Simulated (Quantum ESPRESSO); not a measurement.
# Angle-resolved view of monolayer T-SnSe2, strain -2 %, part 3 of 4

Wanted: the bands by layer, the work function or ionisation potential, and valence spectra of monolayer T-SnSe2, strain -2 %. Spin–orbit coupling is left out of the bands unless a step names it.

Quantum ESPRESSO 7.5; DFT, PBEsol, plane waves, ultrasoft GBRV pseudopotentials, scalar-relativistic.

So far, gap on the k-mesh (eV): step 3 (relaxation) 0.689.

## Step 4: Self-consistent run

The self-consistent run comes first.

Input file scf.in:

```
&control
  calculation = 'scf'
  prefix = 'pes'
  outdir = './tmp'
  pseudo_dir = './pp'
  tprnfor = .true.
/
&system
  ibrav = 0
  nat = 3
  ntyp = 2
  ecutwfc = 40.0
  ecutrho = 200.0
  occupations = 'smearing'
  nbnd = 21
  smearing = 'fd'
  degauss = 0.00147
/
&electrons
  conv_thr = 1.8e-08
  mixing_beta = 0.3
  electron_maxstep = 120
  mixing_mode = 'local-TF'
/
ATOMIC_SPECIES
Se 78.9710 se_pbesol_v1.uspp.F.UPF
Sn 118.7100 sn_pbesol_v1.4.uspp.F.UPF
CELL_PARAMETERS angstrom
 3.734779800 0.000000000 0.000000000
 -1.867389900 3.234412680 0.000000000
 0.000000000 0.000000000 18.055725740
ATOMIC_POSITIONS crystal
Se 0.333333330 0.666666670 0.588829570
Sn 0.000000000 0.000000000 0.500000000
Se 0.666666670 0.333333330 0.411170430
K_POINTS automatic
12 12 1 0 0 0
```

Started as:

```bash
$ OMP_NUM_THREADS=1 mpirun -n 4 pw.x -nk 4 -in scf.in > scf.out
```

Output:

```text
[banner, memory and clock lines left out]
Program PWSCF v.7.5 starts

          URL

     Message from routine setup:
     using ibrav=0 with symmetry is DISCOURAGED, use correct ibrav instead

     G-vector sticks info

     bravais-lattice index     =            0
     lattice parameter (alat)  =       7.0577  a.u.
     unit-cell volume          =    1471.8786 (a.u.)^3
     number of atoms/cell      =            3
     number of atomic types    =            2
     number of electrons       =        26.00
     number of Kohn-Sham states=           21
     kinetic-energy cutoff     =      40.0000  Ry
     charge density cutoff     =     200.0000  Ry
     scf convergence threshold =      1.8E-08
     mixing beta               =       0.3000
     number of iterations used =            8  local-TF  mixing
     Exchange-correlation= SLA  PW   PSX  PSC
                           (   1   4  10   8   0   0   0)

     celldm(1)=   7.057711  celldm(2)=   0.000000  celldm(3)=   0.000000
     celldm(4)=   0.000000  celldm(5)=   0.000000  celldm(6)=   0.000000

     crystal axes: (cart. coord. in units of alat)
               a(1) = (   1.000000   0.000000   0.000000 )
               a(2) = (  -0.500000   0.866025   0.000000 )
               a(3) = (   0.000000   0.000000   4.834482 )

     reciprocal axes: (cart. coord. in units 2 pi/alat)
               b(1) = (  1.000000  0.577351 -0.000000 )
               b(2) = (  0.000000  1.154701  0.000000 )
               b(3) = (  0.000000 -0.000000  0.206847 )

     PseudoPot. # 1 for Se read from file:
     ./pp/se_pbesol_v1.uspp.F.UPF
     Pseudo is Ultrasoft + core correction, Zval =  6.0
     Generated by new atomic code, or converted to UPF format
     Using radial grid of  877 points,  6 beta functions with:
                l(1) =   0
                l(2) =   0
                l(3) =   1
                l(4) =   1
                l(5) =   2
                l(6) =   2
     Q(r) pseudized with  8 coefficients,  rinner =    1.300   1.300   1.300
                                                       1.300   1.300

     PseudoPot. # 2 for Sn read from file:
     ./pp/sn_pbesol_v1.4.uspp.F.UPF
     Pseudo is Ultrasoft + core correction, Zval = 14.0
     Generated by new atomic code, or converted to UPF format
     Using radial grid of  891 points,  6 beta functions with:
                l(1) =   0
                l(2) =   0
                l(3) =   1
                l(4) =   1
                l(5) =   2
                l(6) =   2
     Q(r) pseudized with  8 coefficients,  rinner =    1.350   1.350   1.350
                                                       1.350   1.350

     atomic species   valence    mass     pseudopotential
     Se                6.00    78.97100     Se( 1.00)
     Sn               14.00   118.71000     Sn( 1.00)

     12 Sym. Ops., with inversion, found

   Cartesian axes

     site n.     atom                  positions (alat units)
         1        Se     tau(   1) = (  -0.0000000   0.5773500   2.8466860  )
         2        Sn     tau(   2) = (   0.0000000   0.0000000   2.4172410  )
         3        Se     tau(   3) = (   0.5000000   0.2886750   1.9877960  )

     number of k points=    19  Fermi-Dirac smearing, width (Ry)=  0.0015
                       cart. coord. in units 2pi/alat
        k(    1) = (   0.0000000   0.0000000   0.0000000), wk =   0.0138889
        k(    2) = (   0.0000000   0.0962251   0.0000000), wk =   0.0833333
        k(    3) = (   0.0000000   0.1924502   0.0000000), wk =   0.0833333
        k(    4) = (   0.0000000   0.2886753   0.0000000), wk =   0.0833333
        k(    5) = (   0.0000000   0.3849004   0.0000000), wk =   0.0833333
        k(    6) = (   0.0000000   0.4811254   0.0000000), wk =   0.0833333
        k(    7) = (   0.0000000  -0.5773505   0.0000000), wk =   0.0416667
        k(    8) = (   0.0833333   0.1443376   0.0000000), wk =   0.0833333
        k(    9) = (   0.0833333   0.2405627   0.0000000), wk =   0.1666667
        k(   10) = (   0.0833333   0.3367878   0.0000000), wk =   0.1666667
        k(   11) = (   0.0833333   0.4330129   0.0000000), wk =   0.1666667
        k(   12) = (   0.0833333   0.5292380   0.0000000), wk =   0.1666667
        k(   13) = (   0.1666667   0.2886753   0.0000000), wk =   0.0833333
        k(   14) = (   0.1666667   0.3849004   0.0000000), wk =   0.1666667
        k(   15) = (   0.1666667   0.4811254   0.0000000), wk =   0.1666667
        k(   16) = (   0.1666667   0.5773505   0.0000000), wk =   0.0833333
        k(   17) = (   0.2500000   0.4330129   0.0000000), wk =   0.0833333
        k(   18) = (   0.2500000   0.5292380   0.0000000), wk =   0.1666667
        k(   19) = (   0.3333333   0.5773505   0.0000000), wk =   0.0277778

     Dense  grid:    70293 G-vectors     FFT dimensions: (  32,  32, 160)

     Smooth grid:    50363 G-vectors     FFT dimensions: (  30,  30, 144)

     Initial potential from superposition of free atoms

     starting charge      24.9998, renormalised to      26.0000

     negative rho (up, down):  2.103E-04 0.000E+00
     Starting wfcs are   17 randomized atomic wfcs +    4 random wfcs

     per-process dynamical memory:    58.1 Mb

     Self-consistent Calculation

     iteration #  1     ecut=    40.00 Ry     beta= 0.30
     Davidson diagonalization with overlap
     ethr =  1.00E-02,  avg # of iterations =  9.7

     negative rho (up, down):  4.880E-05 0.000E+00

     total energy              =    -245.70558727 Ry
     estimated scf accuracy    <       0.45719552 Ry

     iteration #  2     ecut=    40.00 Ry     beta= 0.30
     Davidson diagonalization with overlap
     ethr =  1.76E-03,  avg # of iterations =  1.3

     negative rho (up, down):  7.149E-06 0.000E+00

     total energy              =    -245.51656486 Ry
     estimated scf accuracy    <       0.29578021 Ry

     iteration #  3     ecut=    40.00 Ry     beta= 0.30
     Davidson diagonalization with overlap
     ethr =  1.14E-03,  avg # of iterations =  2.1

     negative rho (up, down):  2.561E-06 0.000E+00

     total energy              =    -245.58666537 Ry
     estimated scf accuracy    <       0.00712985 Ry

     iteration #  4     ecut=    40.00 Ry     beta= 0.30
     Davidson diagonalization with overlap
     ethr =  2.74E-05,  avg # of iterations =  7.7

     negative rho (up, down):  1.768E-06 0.000E+00

     total energy              =    -245.58602741 Ry
     estimated scf accuracy    <       0.00320374 Ry

     iteration #  5     ecut=    40.00 Ry     beta= 0.30
     Davidson diagonalization with overlap
     ethr =  1.23E-05,  avg # of iterations =  2.5

     negative rho (up, down):  2.463E-06 0.000E+00

     total energy              =    -245.58554555 Ry
     estimated scf accuracy    <       0.00145633 Ry

     iteration #  6     ecut=    40.00 Ry     beta= 0.30
     Davidson diagonalization with overlap
     ethr =  5.60E-06,  avg # of iterations =  2.2

     negative rho (up, down):  1.283E-05 0.000E+00

     total energy              =    -245.58591442 Ry
     estimated scf accuracy    <       0.00002216 Ry

     iteration #  7     ecut=    40.00 Ry     beta= 0.30
     Davidson diagonalization with overlap
     ethr =  8.52E-08,  avg # of iterations =  6.7

     negative rho (up, down):  3.796E-05 0.000E+00

     total energy              =    -245.58595462 Ry
     estimated scf accuracy    <       0.00001047 Ry

     iteration #  8     ecut=    40.00 Ry     beta= 0.30
     Davidson diagonalization with overlap
     ethr =  4.03E-08,  avg # of iterations =  3.8

     negative rho (up, down):  1.807E-04 0.000E+00

     total energy              =    -245.58596020 Ry
     estimated scf accuracy    <       0.00000921 Ry

     iteration #  9     ecut=    40.00 Ry     beta= 0.30
     Davidson diagonalization with overlap
     ethr =  3.54E-08,  avg # of iterations =  6.1

     negative rho (up, down):  2.423E-04 0.000E+00

     total energy              =    -245.58596289 Ry
     estimated scf accuracy    <       0.00000242 Ry

     iteration # 10     ecut=    40.00 Ry     beta= 0.30
     Davidson diagonalization with overlap
     ethr =  9.30E-09,  avg # of iterations =  1.8

     negative rho (up, down):  3.291E-04 0.000E+00

     total energy              =    -245.58596179 Ry
     estimated scf accuracy    <       0.00000200 Ry

     iteration # 11     ecut=    40.00 Ry     beta= 0.30
     Davidson diagonalization with overlap
     ethr =  7.68E-09,  avg # of iterations =  2.0

     negative rho (up, down):  3.267E-04 0.000E+00

     total energy              =    -245.58596238 Ry
     estimated scf accuracy    <       0.00000024 Ry

     iteration # 12     ecut=    40.00 Ry     beta= 0.30
     Davidson diagonalization with overlap
     ethr =  9.23E-10,  avg # of iterations =  3.7

     negative rho (up, down):  3.067E-04 0.000E+00

     total energy              =    -245.58596241 Ry
     estimated scf accuracy    <       0.00000005 Ry

     iteration # 13     ecut=    40.00 Ry     beta= 0.30
     Davidson diagonalization with overlap
     ethr =  2.03E-10,  avg # of iterations =  4.1

     negative rho (up, down):  3.028E-04 0.000E+00

     End of self-consistent calculation

          k = 0.0000 0.0000 0.0000 (  6267 PWs)   bands (ev):

   -22.6421 -22.6421 -22.5918 -22.5783 -22.5783 -15.3973 -13.9771  -7.4030
    -2.9371  -1.8924  -1.8924  -1.4819  -1.4819   0.3127   1.7222   3.2565
     3.2565   3.9267   4.1524   4.9728   6.3236

          k = 0.0000 0.0962 0.0000 (  6235 PWs)   bands (ev):

   -22.6452 -22.6385 -22.5894 -22.5810 -22.5783 -15.3240 -13.9215  -7.4032
    -2.9002  -2.5892  -2.1422  -1.9099  -1.4257   0.7214   2.2023   3.0470
     3.4318   4.1053   4.2178   5.1482   6.2286

          k = 0.0000 0.1925 0.0000 (  6266 PWs)   bands (ev):

   -22.6549 -22.6293 -22.5889 -22.5811 -22.5777 -15.1086 -13.7665  -7.4430
    -3.7763  -2.9102  -2.6321  -2.6037  -1.4506   0.9456   2.4387   3.5922
     3.8277   4.3383   4.5407   5.4811   5.8111

          k = 0.0000 0.2887 0.0000 (  6294 PWs)   bands (ev):

   -22.6698 -22.6189 -22.5971 -22.5747 -22.5707 -14.7682 -13.5500  -7.6388
    -4.8279  -3.5930  -3.0694  -2.5601  -1.5713   0.4288   2.6475   3.9799
     4.1700   4.5979   5.1060   5.3179   6.0113

          k = 0.0000 0.3849 0.0000 (  6280 PWs)   bands (ev):

   -22.6859 -22.6122 -22.6045 -22.5678 -22.5598 -14.3419 -13.3426  -8.0670
    -5.5903  -4.0266  -3.4483  -2.4294  -1.7127  -0.1950   2.6801   3.7484
     4.3096   4.6427   5.3668   5.8865   6.4619

          k = 0.0000 0.4811 0.0000 (  6286 PWs)   bands (ev):

   -22.6981 -22.6098 -22.6095 -22.5602 -22.5517 -13.9150 -13.2397  -8.5319
    -6.0810  -4.1124  -3.6917  -2.3977  -1.8180  -0.6204   2.5931   3.5923
     4.1913   4.3192   6.1219   6.6815   7.2229

          k = 0.0000-0.5774 0.0000 (  6292 PWs)   bands (ev):

   -22.7027 -22.6112 -22.6093 -22.5571 -22.5488 -13.6909 -13.2521  -8.7293
    -6.2603  -4.0872  -3.7752  -2.4205  -1.8562  -0.7588   2.5442   3.6616
     3.8723   4.3091   7.0576   7.1551   7.4092

          k = 0.0833 0.1443 0.0000 (  6243 PWs)   bands (ev):

   -22.6509 -22.6330 -22.5855 -22.5850 -22.5777 -15.1795 -13.8160  -7.4224
    -3.2564  -3.0704  -2.8410  -1.8815  -1.7082   1.0242   2.7482   2.8946
     3.8146   4.3666   4.3691   5.4400   5.9210

          k = 0.0833 0.2406 0.0000 (  6271 PWs)   bands (ev):

[...]
4.0343   4.6758   4.8700   5.5048   5.9083

          k = 0.0833 0.3368 0.0000 (  6281 PWs)   bands (ev):

[...]
4.1326   4.8404   5.2838   5.6454   6.2697

          k = 0.0833 0.4330 0.0000 (  6283 PWs)   bands (ev):

[...]
4.1604   4.5670   5.8098   6.3604   6.8767

          k = 0.0833 0.5292 0.0000 (  6296 PWs)   bands (ev):

[...]
4.0894   4.1666   6.6734   7.2018   7.6767

          k = 0.1667 0.2887 0.0000 (  6271 PWs)   bands (ev):

[...]
4.2057   5.1174   5.2337   5.7306   6.1409

          k = 0.1667 0.3849 0.0000 (  6296 PWs)   bands (ev):

[...]
4.4546   5.1604   5.7187   6.1933   6.5556

          k = 0.1667 0.4811 0.0000 (  6303 PWs)   bands (ev):

[...]
4.3660   4.8908   6.4276   6.9567   7.4447

          k = 0.1667 0.5774 0.0000 (  6301 PWs)   bands (ev):

   -22.6874 -22.6246 -22.6021 -22.5653 -22.5502 -13.5516 -13.2055  -8.7455
    -6.0077  -4.7649  -4.3040  -2.5346  -2.3812   0.0586   3.5007   3.6746
     4.2226   4.7572   7.2990   7.3721   7.5925

          k = 0.2500 0.4330 0.0000 (  6309 PWs)   bands (ev):

   -22.6762 -22.6317 -22.5953 -22.5764 -22.5504 -13.7866 -13.1654  -8.5135
    -5.6482  -5.0901  -4.1654  -2.9444  -2.1616   0.4628   3.1408   3.9671
     4.8833   6.0401   6.0510   6.4523   6.9503

          k = 0.2500 0.5292 0.0000 (  6329 PWs)   bands (ev):

   -22.6729 -22.6391 -22.5927 -22.5742 -22.5511 -13.4705 -13.1740  -8.7541
    -5.7065  -5.2397  -4.6398  -2.7470  -2.3463   0.2945   3.3894   3.7757
     4.9744   5.9191   7.0835   7.1638   7.5426

          k = 0.3333 0.5774 0.0000 (  6333 PWs)   bands (ev):

   -22.6565 -22.6565 -22.5824 -22.5824 -22.5522 -13.2630 -13.2630  -8.8241
    -5.4275  -5.4275  -5.0746  -2.5495  -2.5495   0.2729   3.6035   3.6035
     5.1852   6.8194   7.3764   7.3764   7.4321

     the Fermi energy is    -1.0824 ev

!    total energy              =    -245.58596244 Ry
     estimated scf accuracy    <          8.7E-09 Ry
     smearing contrib. (-TS)   =      -0.00000000 Ry
     internal energy E=F+TS    =    -245.58596244 Ry

     The total energy is F=E-TS. E is the sum of the following terms:
     one-electron contribution =    -716.29599566 Ry
     hartree contribution      =     365.47788689 Ry
     xc contribution           =    -101.46195111 Ry
     ewald contribution        =     206.69409743 Ry

     convergence has been achieved in  13 iterations

     negative rho (up, down):  3.028E-04 0.000E+00

     Forces acting on atoms (cartesian axes, Ry/au):

     atom    1 type  1   force =     0.00000000   -0.00000000    0.00246803
     atom    2 type  2   force =     0.00000000    0.00000000    0.00000000
     atom    3 type  1   force =     0.00000000   -0.00000000   -0.00246803

     Total force =     0.003490     Total SCF correction =     0.000126

     XML data file, charge density, pseudopotentials, collected wavefunctions

                                        0.00s GPU  (     310 calls)
```

It took 21 s on 4 MPI ranks of Arm Neoverse V2, shared host.

This step gave:

* free energy: -3341.3672 eV
* Fermi energy: -1.082 eV
* gap on the k-mesh: 0.6669 eV

## Step 5: Planar potential and vacuum level

pp.x writes the bare plus Hartree potential and average.x takes its planar mean, whose flat part in the vacuum is the vacuum level.

Input file pp.in:

```
&inputpp
  prefix = 'pes'
  outdir = './tmp'
  filplot = 'v.dat'
  plot_num = 11
/
```

Input file average.in:

```
1
v.dat
1.0
400
3
3.779
```

Started as:

```bash
$ OMP_NUM_THREADS=1 pp.x -in pp.in > pp.out
$ OMP_NUM_THREADS=1 average.x < average.in > average.out
```

Output:

```text
[banner, memory and clock lines left out]
Program POST-PROC v.7.5 starts

          URL

     ./tmp/pes.save/

     IMPORTANT: XC functional enforced from input :
     Exchange-correlation= PBESOL
                           (   1   4  10   8   0   0   0)
     Any further DFT definition will be discarded
     Please, verify this is what you really want

     G-vector sticks info

     negative rho (up, down):  3.028E-04 0.000E+00

     Calling punch_plot, plot_num =  11
     Writing data to file  v.dat
     Message from routine chdens:
     namelist plot not found or invalid, exiting
```

It took 1.7 s on 1 MPI rank.

This step gave:

| Quantity | Value |
| --- | --- |
| ionisation potential, upper face | 5.808 eV |
| upper vacuum level less the lowest empty level (Kohn–Sham affinity) | 5.141 eV |
| ionisation potential, lower face | 5.808 eV |

From the valence-band maximum. The planar mean, electrostatic potential by z:

z (Å), planar mean, electrostatic potential (eV) and a bar from the least value:
```
      0.0        5.8 ##############################
      0.5        5.8 ##############################
      1.0        5.8 ##############################
      1.5        5.8 ##############################
      2.0        5.8 ##############################
      2.5        5.8 ##############################
      3.0        5.8 ##############################
      3.5        5.8 ##############################
      4.0        5.8 ##############################
      4.5        5.8 ##############################
      5.0        5.8 ##############################
      5.5        5.7 ##############################
      6.0        5.2 #############################
      6.5        3.1 #########################
      7.0       -5.2 ###########
      7.5      -11.4 #
      8.0       -5.1 ############
      8.5       -7.2 ########
      9.0      -12.0 
      9.5       -8.0 #######
     10.0       -4.6 ############
     10.5      -11.1 #
     11.0       -6.5 #########
     11.5        2.6 #########################
     12.0        5.1 #############################
     12.5        5.6 ##############################
     13.0        5.8 ##############################
     13.5        5.8 ##############################
     14.0        5.8 ##############################
     14.5        5.8 ##############################
     15.0        5.8 ##############################
     15.5        5.8 ##############################
     16.0        5.8 ##############################
     16.5        5.8 ##############################
     17.0        5.8 ##############################
     17.5        5.8 ##############################
     18.0        5.8 ##############################
```

(Continued in part 4 of 4.)

[Logs are printed without paths, hosts, clocks, repeated set-up lines and the standing remarks that a program may print on its own settings, such as how far it seeks lower states.]

[Hosts, paths, dates, database ids (printed as entryN), source tags and the programs' standing remarks are cut or masked in the printed files.]

[Maps of the electrostatic potential energy from the unnamed code leave out the sawtooth potential of an applied field or a dipole correction, so their vacuum need not be flat; work functions include it.]
